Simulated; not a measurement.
## Cost against accuracy in the optics of CuO2

Aim: to see which settings the spectrum of CuO2 depends on, and what each costs.

Program: an electronic-structure code. Level of theory: DFT, PBE, plane-wave PAW, default files, scalar-relativistic, independent-particle optical response without local fields. Results are calculated unless marked as measured.

## Step 1: The structure

The cell holds 6 atoms: 2 Cu and 4 O. Its edges and angles: a = 2.825 Å, b = 4.343 Å, c = 32.075 Å, α = 90.0°, β = 90.0°, γ = 90.0°. It derives from CuO2. One layer cut from layered CuO2. Vacuum lies along c. The height across the vacuum is the one that the program set for its solve, not the one typed.

## Step 2: Relaxation

The structure was built or cut out here, so it is relaxed before any spectrum is computed.

This step: DFT, PBE, plane-wave PAW, default files, scalar-relativistic, relaxation.

Contents of input.yaml:

```yaml
crystal:
  lattice:
    - [2.82523, 0.0, 0.0]
    - [0.0, 4.343424, 0.0]
    - [0.0, 0.0, 20.13762492]
  atoms:
    - { symbol: Cu, position: [0.0, 0.0, 0.54282269] }
    - { symbol: Cu, position: [0.5, 0.5, 0.45717731] }
    - { symbol: O, position: [0.0, 0.5, 0.5201675] }
    - { symbol: O, position: [0.0, 0.5, 0.39726631] }
    - { symbol: O, position: [0.5, 0.0, 0.4798325] }
    - { symbol: O, position: [0.5, 0.0, 0.60273369] }
  periodic: [true, true, false]
kpoints:
  mp_grid: { grid: [9, 6, 1] }
scf:
  occupations: { method: fermi_dirac, width: 0.05 }
hamiltonian:
  xc: pbe
  pseudopotentials: { kind: paw }
output:
  forces: true
  stress: true
relax:
  f_tol: 0.02
  max_steps: 50
  cell: {}
```

Command:

```bash
> dft run input.yaml --threads 4 --pin off --max-ram 8192MiB --backend cpu --events-out ev --progress --plain --runs-dir out
```

Numbers of over 12 decimals in the logs are rounded to 6 here.

The program printed:

```text
[...]
cell:  # Å, volume = 384.9203 Å³
    - [2.793035, 0.0, 0.0]
    - [0.0, 4.296595, 0.0]
    - [0.0, 0.0, 32.075250]
  atoms:
    - { symbol: Cu, position: [0, 0, 0.340675] }
    - { symbol: Cu, position: [0.5, 0.500000, 0.287149] }
    - { symbol: O, position: [0, 0.500000, 0.326748] }
    - { symbol: O, position: [0, 0.500000, 0.250538] }
    - { symbol: O, position: [0.5, 0, 0.301077] }
    - { symbol: O, position: [0.5, 0, 0.377286] }
[key lines of the parts left out:]
SCF converged after 8 iterations
Free energy (F): -15510.189894 eV
Fermi energy:    -8.304361 eV
P = ½ c Tr σ = -0.0048 N/m
```

It took 48 s on 4 threads of Arm Neoverse V1, shared host; peak memory 0.83 GiB; 2.7 min of CPU time.

With the open boundary the program solves in a cell lengthened to 32.1 Å along the normal; volumes below are of that cell.

The steps of the relaxation:

| step | energy less that of the first step (eV) | largest force component (eV/Å) | volume (Å³) |
| --- | --- | --- | --- |
| 1 | 0.0000 | 0.7100 | 393.60 |
| 2 | -0.0318 | 0.4145 | 390.72 |
| 3 | -0.0509 | 0.0479 | 385.97 |
| 4 | -0.0511 | 0.0048 | 385.99 |
| 5 | -0.0513 | 0.0003 | 385.73 |
| 6* | -0.0453 | 0.0004 | 385.73 |
| 7 | -0.0459 | 0.0059 | 385.17 |
| 8 | -0.0461 | 0.0025 | 384.92 |
| 9* | -0.0454 | 0.0025 | 384.92 |

Relaxation steps marked * repeat the geometry before them on a plane-wave basis chosen anew for their cell, so energy and pressure can jump there.

Forces are held to the 8 operations that the run works with; a distortion that breaks them can't arise in this run.

| cell as run | before | after | change |
| --- | --- | --- | --- |
| a (Å) | 2.825 | 2.793 | -1.1 % |
| b (Å) | 4.343 | 4.297 | -1.1 % |

The atoms that moved most (Å, along periodic axes as changes of fractional coordinates times the final cell, across vacuum about the mean position):

| atom | dx | dy | dz | length |
| --- | --- | --- | --- | --- |
| O6 | 0.000 | 0.000 | -0.036 | 0.036 |
| O4 | 0.000 | 0.000 | 0.036 | 0.036 |
| O5 | 0.000 | 0.000 | -0.006 | 0.006 |
| O3 | 0.000 | 0.000 | 0.006 | 0.006 |

The relaxed structure:

```cif
data_structure
_symmetry_space_group_name_H-M 'P 1'
_symmetry_Int_Tables_number 1
_cell_length_a 2.7930
_cell_length_b 4.2966
_cell_length_c 32.0753
_cell_angle_alpha 90.000
_cell_angle_beta 90.000
_cell_angle_gamma 90.000
_cell_volume 384.92
loop_
_atom_site_label
_atom_site_type_symbol
_atom_site_fract_x
_atom_site_fract_y
_atom_site_fract_z
_atom_site_occupancy
Cu1 Cu 0.00000 0.00000 0.34068 1
Cu2 Cu 0.50000 0.50000 0.28715 1
O3 O 0.00000 0.50000 0.32675 1
O4 O 0.00000 0.50000 0.25054 1
O5 O 0.50000 0.00000 0.30108 1
O6 O 0.50000 0.00000 0.37729 1
```

The relaxation ends with a largest force component of 0.0025 eV/Å.

## Step 3: Spectrum

With the density converged, the vertical transitions are summed over the zone.

This step: DFT, PBE, plane-wave PAW, default files, scalar-relativistic, independent-particle optical response without local fields.

Contents of input.yaml:

```yaml
crystal:
  lattice:
    - [2.7930348982, 0.0, 0.0]
    - [0.0, 4.296594874, 0.0]
    - [0.0, 0.0, 19.07]
  atoms:
    - { symbol: Cu, position: [0.0, 0.0, 0.5450151246] }
    - { symbol: Cu, position: [0.5, 0.5, 0.4549848754] }
    - { symbol: O, position: [0.0, 0.5, 0.5215891471] }
    - { symbol: O, position: [0.0, 0.5, 0.3934065913] }
    - { symbol: O, position: [0.5, 0.0, 0.4784108529] }
    - { symbol: O, position: [0.5, 0.0, 0.6065934087] }
kpoints:
  mp_grid: { grid: [12, 8, 1] }
scf:
  occupations: { method: fermi_dirac, width: 0.1 }
hamiltonian:
  xc: pbe
  pseudopotentials: { kind: paw }
output:
  optics:
    e_range: [0, 12]
    de: 0.05
    sigma: 0.1
    drude_damping: 0.03
    nscf_kmesh: { grid: [18, 12, 1] }
    bands: { spectra_wanted_up_to: 12 }
```

The program printed:

```text
[...]
Crystal: 6 atoms, lattice volume = 228.850 Å³
Basis set: ecut = 420 eV, 4481 PW (Γ)
Bands: 38, of which v1, the nominal top of the filled ones, is band 31 counted from 1 (30 counted from 0)
[...]
k-points: 35 of 96
[...]
SCF 1 converged in 13 iterations: F = -15510.258106 eV  dr2 = 1.78e-12
[...]
SCF converged after 13 iterations
Free energy (F): -15510.258106 eV
[...]
Fermi energy:    -3.946251 eV
[...]
(head of the table of spectra)
# intraband_term = drude
# n_periodic_directions = 2
# eps1_interband_at_0(xx yy zz xy xz yz) = 12.510191 17.094257 11.285229 0.000000 0.000000 0.000000
# eps1_interband_at_0_completed(xx yy zz) = 12.589864 17.183037 11.373835
# k_sum = mesh_cells
# eps2_relative_error = 0.0006
# drude_weight_relative_error = 0.0047
# eps1_interband_at_0_relative_error = 0.0037
# f_sum_interband_n_eff(xx yy zz) = 17.046679 13.680423 15.657727
# f_sum_interband_n_eff_momentum_only(xx yy zz) = 14.973153 12.652685 14.339766
# fermi_ev = -3.947366
# fermi_mp_grid = 18 12 1
# fermi_mp_shift = 0 0 0
# occupation_method = fermi_dirac
# smearing_width_ev = 1e-1
# drude_damping_ev = 3e-2
# drude_plasma_energy_squared_ev2(xx yy zz xy xz yz) = 0.839252 5.559104 0.000000 0.000000 0.000000 0.000000
# drude_plasma_energy_ev(xx yy zz) = 0.916107 2.357775 0.000000
# f_sum_intraband_n_eff(xx yy zz) = 0.139293 0.922660 0.000000
# f_sum_n_eff(xx yy zz) = 17.185972 14.603083 15.657727 of n_electrons = 62.000000
```

Run time: 1.9 min. Hardware: 4 threads; peak memory 1.9 GiB; 6.9 min of CPU time.

This run has no spin polarisation, although Cu can carry a moment.

Numbers from this step:

```
strongest absorbance peak                           : 2.020 eV
peak absorbance                                     : 21.28 %
bands summed                                        : 64
spectra valid up to                                 : 17.48 eV
program's estimate of the k-sum error in Im epsilon : 0.06 %
electrons in the f-sum                              : 17.19
```

The absorbance of the free sheet has structure finer than the step of the table below, so its rows give means over 0.25 eV, whole bins alone (the curve runs from 0.3 to 12 eV). Peaks (eV: height): E ∥ x 0.750: 6.24, 1.550: 19.6, 2.000: 21.1, 2.750: 16.0, 10.700: 5.75; E ∥ y 0.700: 14.7, 2.000: 6.18, 11.050: 4.54.

Absorbance of the free sheet against photon energy; means over each step:

| photon energy (eV) | E ∥ x (%) | E ∥ y (%) |
| --- | --- | --- |
| 0.50 | 2.22 | 6.80 |
| 0.75 | 5.36 | 12.2 |
| 1.00 | 2.18 | 4.77 |
| 1.25 | 2.21 | 1.61 |
| 1.50 | 14.3 | 2.50 |
| 1.75 | 14.4 | 3.02 |
| 2.00 | 19.1 | 5.35 |
| 2.25 | 13.4 | 2.59 |
| 2.50 | 8.52 | 1.37 |
| 2.75 | 14.9 | 1.30 |
| 3.00 | 10.4 | 1.21 |
| 3.25 | 6.97 | 0.856 |
| 3.50 | 5.80 | 0.776 |
| 3.75 | 5.36 | 0.940 |
| 4.00 | 5.06 | 0.693 |
| 4.25 | 2.75 | 0.814 |
| 4.50 | 1.30 | 0.796 |
| 4.75 | 1.36 | 0.794 |
| 5.00 | 1.17 | 0.536 |
| 5.25 | 0.757 | 0.494 |
| 5.50 | 0.902 | 0.576 |
| 5.75 | 2.07 | 0.593 |
| 6.00 | 2.22 | 0.739 |
| 6.25 | 1.35 | 0.397 |
| 6.50 | 1.90 | 0.200 |
| 6.75 | 2.13 | 0.155 |
| 7.00 | 1.01 | 1.51 |
| 7.25 | 0.477 | 2.10 |
| 7.50 | 0.252 | 1.63 |
| 7.75 | 1.09 | 1.77 |
| 8.00 | 2.30 | 1.76 |
| 8.25 | 2.20 | 1.69 |
| 8.50 | 2.06 | 1.87 |
| 8.75 | 1.91 | 2.06 |
| 9.00 | 1.80 | 1.85 |
| 9.25 | 1.78 | 2.10 |
| 9.50 | 2.04 | 2.48 |
| 9.75 | 2.34 | 2.47 |
| 10.00 | 2.48 | 2.48 |
| 10.25 | 2.92 | 2.70 |
| 10.50 | 4.22 | 3.39 |
| 10.75 | 5.40 | 4.27 |
| 11.00 | 4.05 | 4.46 |
| 11.25 | 2.66 | 4.41 |
| 11.50 | 2.84 | 4.04 |
| 11.75 | 3.05 | 4.17 |

## Step 4: Functional r2SCAN

Against step 3, at the same geometry, the functional and the cutoff change.

One rung up from the GGA: a meta-GGA.

This step: DFT, r2SCAN, plane-wave PAW, default files, scalar-relativistic, independent-particle optical response without local fields.

Changes to input.yaml since step 3:

```diff
@@ -17,3 +17,3 @@
 hamiltonian:
-  xc: pbe
+  xc: r2scan
   pseudopotentials: { kind: paw }
```

Total energies of two functionals don't compare. The cutoff isn't typed and follows the default for these files.

The program printed:

```text
[...]
Crystal: 6 atoms, lattice volume = 228.850 Å³
Basis set: ecut = 500 eV, 5781 PW (Γ), exchange–correlation on 96×128×576 points (64 copies of the dense FFT grid, shifted against one another)
Bands: 38, of which v1, the nominal top of the filled ones, is band 31 counted from 1 (30 counted from 0)
[...]
k-points: 35 of 96
[...]
SCF 1 converged in 14 iterations: F = -15526.684957 eV  dr2 = 9.44e-13
[...]
SCF converged after 14 iterations
[...]
Free energy (F): -15526.684957 eV
[...]
Fermi energy:    -4.389469 eV
[...]
(head of the table of spectra)
# intraband_term = drude
# n_periodic_directions = 2
[...]
# eps1_interband_at_0_completed(xx yy zz) = 11.359391 16.436929 10.468581
# k_sum = mesh_cells
# eps2_relative_error = 0.0007
# drude_weight_relative_error = 0.0047
# eps1_interband_at_0_relative_error = 0.0043
# f_sum_interband_n_eff(xx yy zz) = 17.422298 13.681770 15.756144
# f_sum_interband_n_eff_momentum_only(xx yy zz) = 13.991492 11.681002 13.114793
# fermi_ev = -4.391149
# fermi_mp_grid = 18 12 1
# fermi_mp_shift = 0 0 0
# occupation_method = fermi_dirac
# smearing_width_ev = 1e-1
# drude_damping_ev = 3e-2
[...]
# drude_plasma_energy_ev(xx yy zz) = 0.869798 2.498004 0.000000
# f_sum_intraband_n_eff(xx yy zz) = 0.125566 1.035674 0.000000
# f_sum_n_eff(xx yy zz) = 17.547865 14.717444 15.756144 of n_electrons = 62.000000
```

It took 3.3 min on 4 threads; peak memory 2.6 GiB; 12 min of CPU time.

Read-outs, printed or worked out from the files:

| Quantity | Value |
| --- | --- |
| strongest absorbance peak | 2.233 eV |
| peak absorbance | 21.36 % |
| bands summed | 63 |
| spectra valid up to | 18.29 eV |
| program's estimate of the k-sum error in Im epsilon | 0.07 % |
| electrons in the f-sum | 17.55 |

The absorbance of the free sheet, E ∥ x has structure finer than the step of the table below, so its rows give means over 0.5 eV, whole bins alone (the curve runs from 0.3 to 12 eV). Peaks (eV: height): base run 0.75: 6.24, 1.55: 19.6, 2.00: 21.1, 2.75: 16.0, 10.70: 5.75; functional r2SCAN 0.80: 5.51, 1.75: 19.3, 2.25: 21.3, 3.05: 15.9, 11.55: 5.72.

The runs together, line E ∥ x. The absorbance of the free sheet, E ∥ x by photon energy; means over each step:

| photon energy (eV) | base run (%) | functional r2SCAN (%) |
| --- | --- | --- |
| 1.0 | 2.73 | 2.87 |
| 1.5 | 11.8 | 7.40 |
| 2.0 | 16.9 | 16.2 |
| 2.5 | 10.5 | 13.2 |
| 3.0 | 10.9 | 11.9 |
| 3.5 | 5.93 | 7.03 |
| 4.0 | 4.69 | 5.56 |
| 4.5 | 1.55 | 3.03 |
| 5.0 | 1.11 | 1.50 |
| 5.5 | 1.06 | 0.875 |
| 6.0 | 2.06 | 2.14 |
| 6.5 | 1.91 | 1.40 |
| 7.0 | 1.09 | 1.93 |
| 7.5 | 0.367 | 0.523 |
| 8.0 | 2.11 | 0.0568 |
| 8.5 | 2.06 | 0.923 |
| 9.0 | 1.81 | 2.29 |
| 9.5 | 2.04 | 2.02 |
| 10.0 | 2.52 | 1.91 |
| 10.5 | 4.30 | 2.02 |
| 11.0 | 3.98 | 2.65 |
| 11.5 | 2.84 | 4.80 |

The strongest peak goes from 2.02 to 2.23 eV, at 1.7 times the base run's time.

## Step 5: Summary of results

```yaml
strongest_absorbance_peak: 2.02 eV
peak_absorbance: 21.3 %
```

**Reading.** In the base run the highest peak of the absorbance, the carriers’ rise at the lowest energies apart, is 21.3 % of normally incident light, at 2.02 eV (E ∥ x, up to 12 eV). The carriers' damping of 0.03 eV is typed, not computed; it shapes the response at the lowest energies. The run has no spin polarisation; magnetic order or correlation, untested here, could change the spectrum. In the base run the cell is 19.1 Å high, and the in-plane polarisability is (ε − 1) times that height over 4π; a run in another cell uses its own height. The Fermi-Dirac width of 0.1 eV acts as an electron temperature of 1200 K in the carriers' term.

[Logs are printed without paths, hosts, clocks, repeated set-up lines and the standing remarks that a program may print on its own settings, such as how far it seeks lower states.]

[Hosts, paths, dates, database ids (printed as entryN), source tags and the programs' standing remarks are cut or masked in the printed files.]
